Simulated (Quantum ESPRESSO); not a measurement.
```cif
data_gap
_symmetry_space_group_name_H-M 'F-43m'
_symmetry_Int_Tables_number 216
_cell_length_a 5.3875
_cell_length_b 5.3875
_cell_length_c 5.3875
_cell_angle_alpha 90.000
_cell_angle_beta 90.000
_cell_angle_gamma 90.000
_cell_volume 156.37
loop_
_atom_site_label
_atom_site_type_symbol
_atom_site_symmetry_multiplicity
_atom_site_Wyckoff_symbol
_atom_site_fract_x
_atom_site_fract_y
_atom_site_fract_z
_atom_site_occupancy
Ga1 Ga 4 a 0.00000 0.00000 0.00000 1
P1 P 4 d 0.25000 0.25000 0.75000 1
_calc_subject 'GaP (F-43m): zone-centre phonons'
_calc_method 'DFT LDA, scalar-relativistic, plane waves, PseudoDojo norm-conserving pseudopotentials'
_calc_program 'Quantum ESPRESSO 7.5'
_calc_settings_of_one_run 'cutoff 80 Ry, 8×8×8 k-mesh, fixed occupations, response threshold 1.00e-18, field response on, q point (0, 0, 0)'
_calc_notes 'The field response is not converged in its k mesh. ε∞, the Born charges and what follows from them are probably not converged in the k mesh. Left out of this account: PBE with PseudoDojo NC, since it is gradient-corrected and no frozen-mode check or second program bears its response out; PBEsol with PseudoDojo NC, since it is gradient-corrected and no frozen-mode check or second program bears its response out. What is said of the levels holds for those shown. These are harmonic frequencies at zero temperature: anharmonic shifts and linewidths and thermal expansion are left out.'
_calc_space_group_after_relaxation 'F-43m'
_calc_volume_per_atom '19.5 Å³'
_calc_gap_on_the_k_mesh '1.44 eV'
_calc_highest_optical_zone_centre_mode_no_lo_to_term '365.2 cm⁻¹'
_calc_highest_mode_moved_by_the_lo_to_term_probably_not_converged_in_the_k_mesh '394.7 cm⁻¹'
_calc_mean_high_frequency_dielectric_constant_probably_not_converged_in_the_k_mesh '11.6'
_calc_largest_born_charge_in_size_third_of_the_trace_probably_not_converged_in_the_k_mesh '2.16 e'
_calc_mean_static_dielectric_constant_probably_not_converged_in_the_k_mesh '13.5'
_calc_imaginary_optical_modes_at_the_zone_centre_no_q_mesh_in_this_session 'none'
```

Wall times in the study that this comes from, which may hold more runs than are used here (LDA, GaP, 2 atoms), on shared hosts:

| program | run | k-mesh | cutoff | hardware | runs | wall time |
| --- | --- | --- | --- | --- | --- | --- |
| Quantum ESPRESSO's pw.x | SCF | 6×6×6 | 80 Ry | 4 MPI ranks of AMD EPYC (Zen 3) | 1 | 6.5 s |
| Quantum ESPRESSO's pw.x | cell relaxation | 8×8×8 | 96 Ry | 4 MPI ranks of AMD EPYC (Zen 3) | 1 | 77 s |
| Quantum ESPRESSO's pw.x | SCF | 8×8×8 | 80 Ry | 4 MPI ranks of AMD EPYC (Zen 3) | 1 | 17 s |
| Quantum ESPRESSO's ph.x | phonons by linear response | 8×8×8 | 80 Ry | 4 MPI ranks of AMD EPYC (Zen 3) | 1 | 5.8 min |
| Quantum ESPRESSO's dynmat.x | zone-centre modes, IR and Raman | 8×8×8 | 80 Ry | 1 thread of AMD EPYC (Zen 3) | 2 | 0.88 to 1 s each |

Each time is that of one step. Some steps read the files of earlier runs, which need not all be listed here.

[Host names and launcher messages were left out of these logs when they were recorded.]

[Logs are printed without paths, hosts, clocks, repeated set-up lines and the standing remarks that a program may print on its own settings, such as how far it seeks lower states.]

[Hosts, paths, dates, database ids (printed as entryN), source tags and the programs' standing remarks are cut or masked in the printed files.]
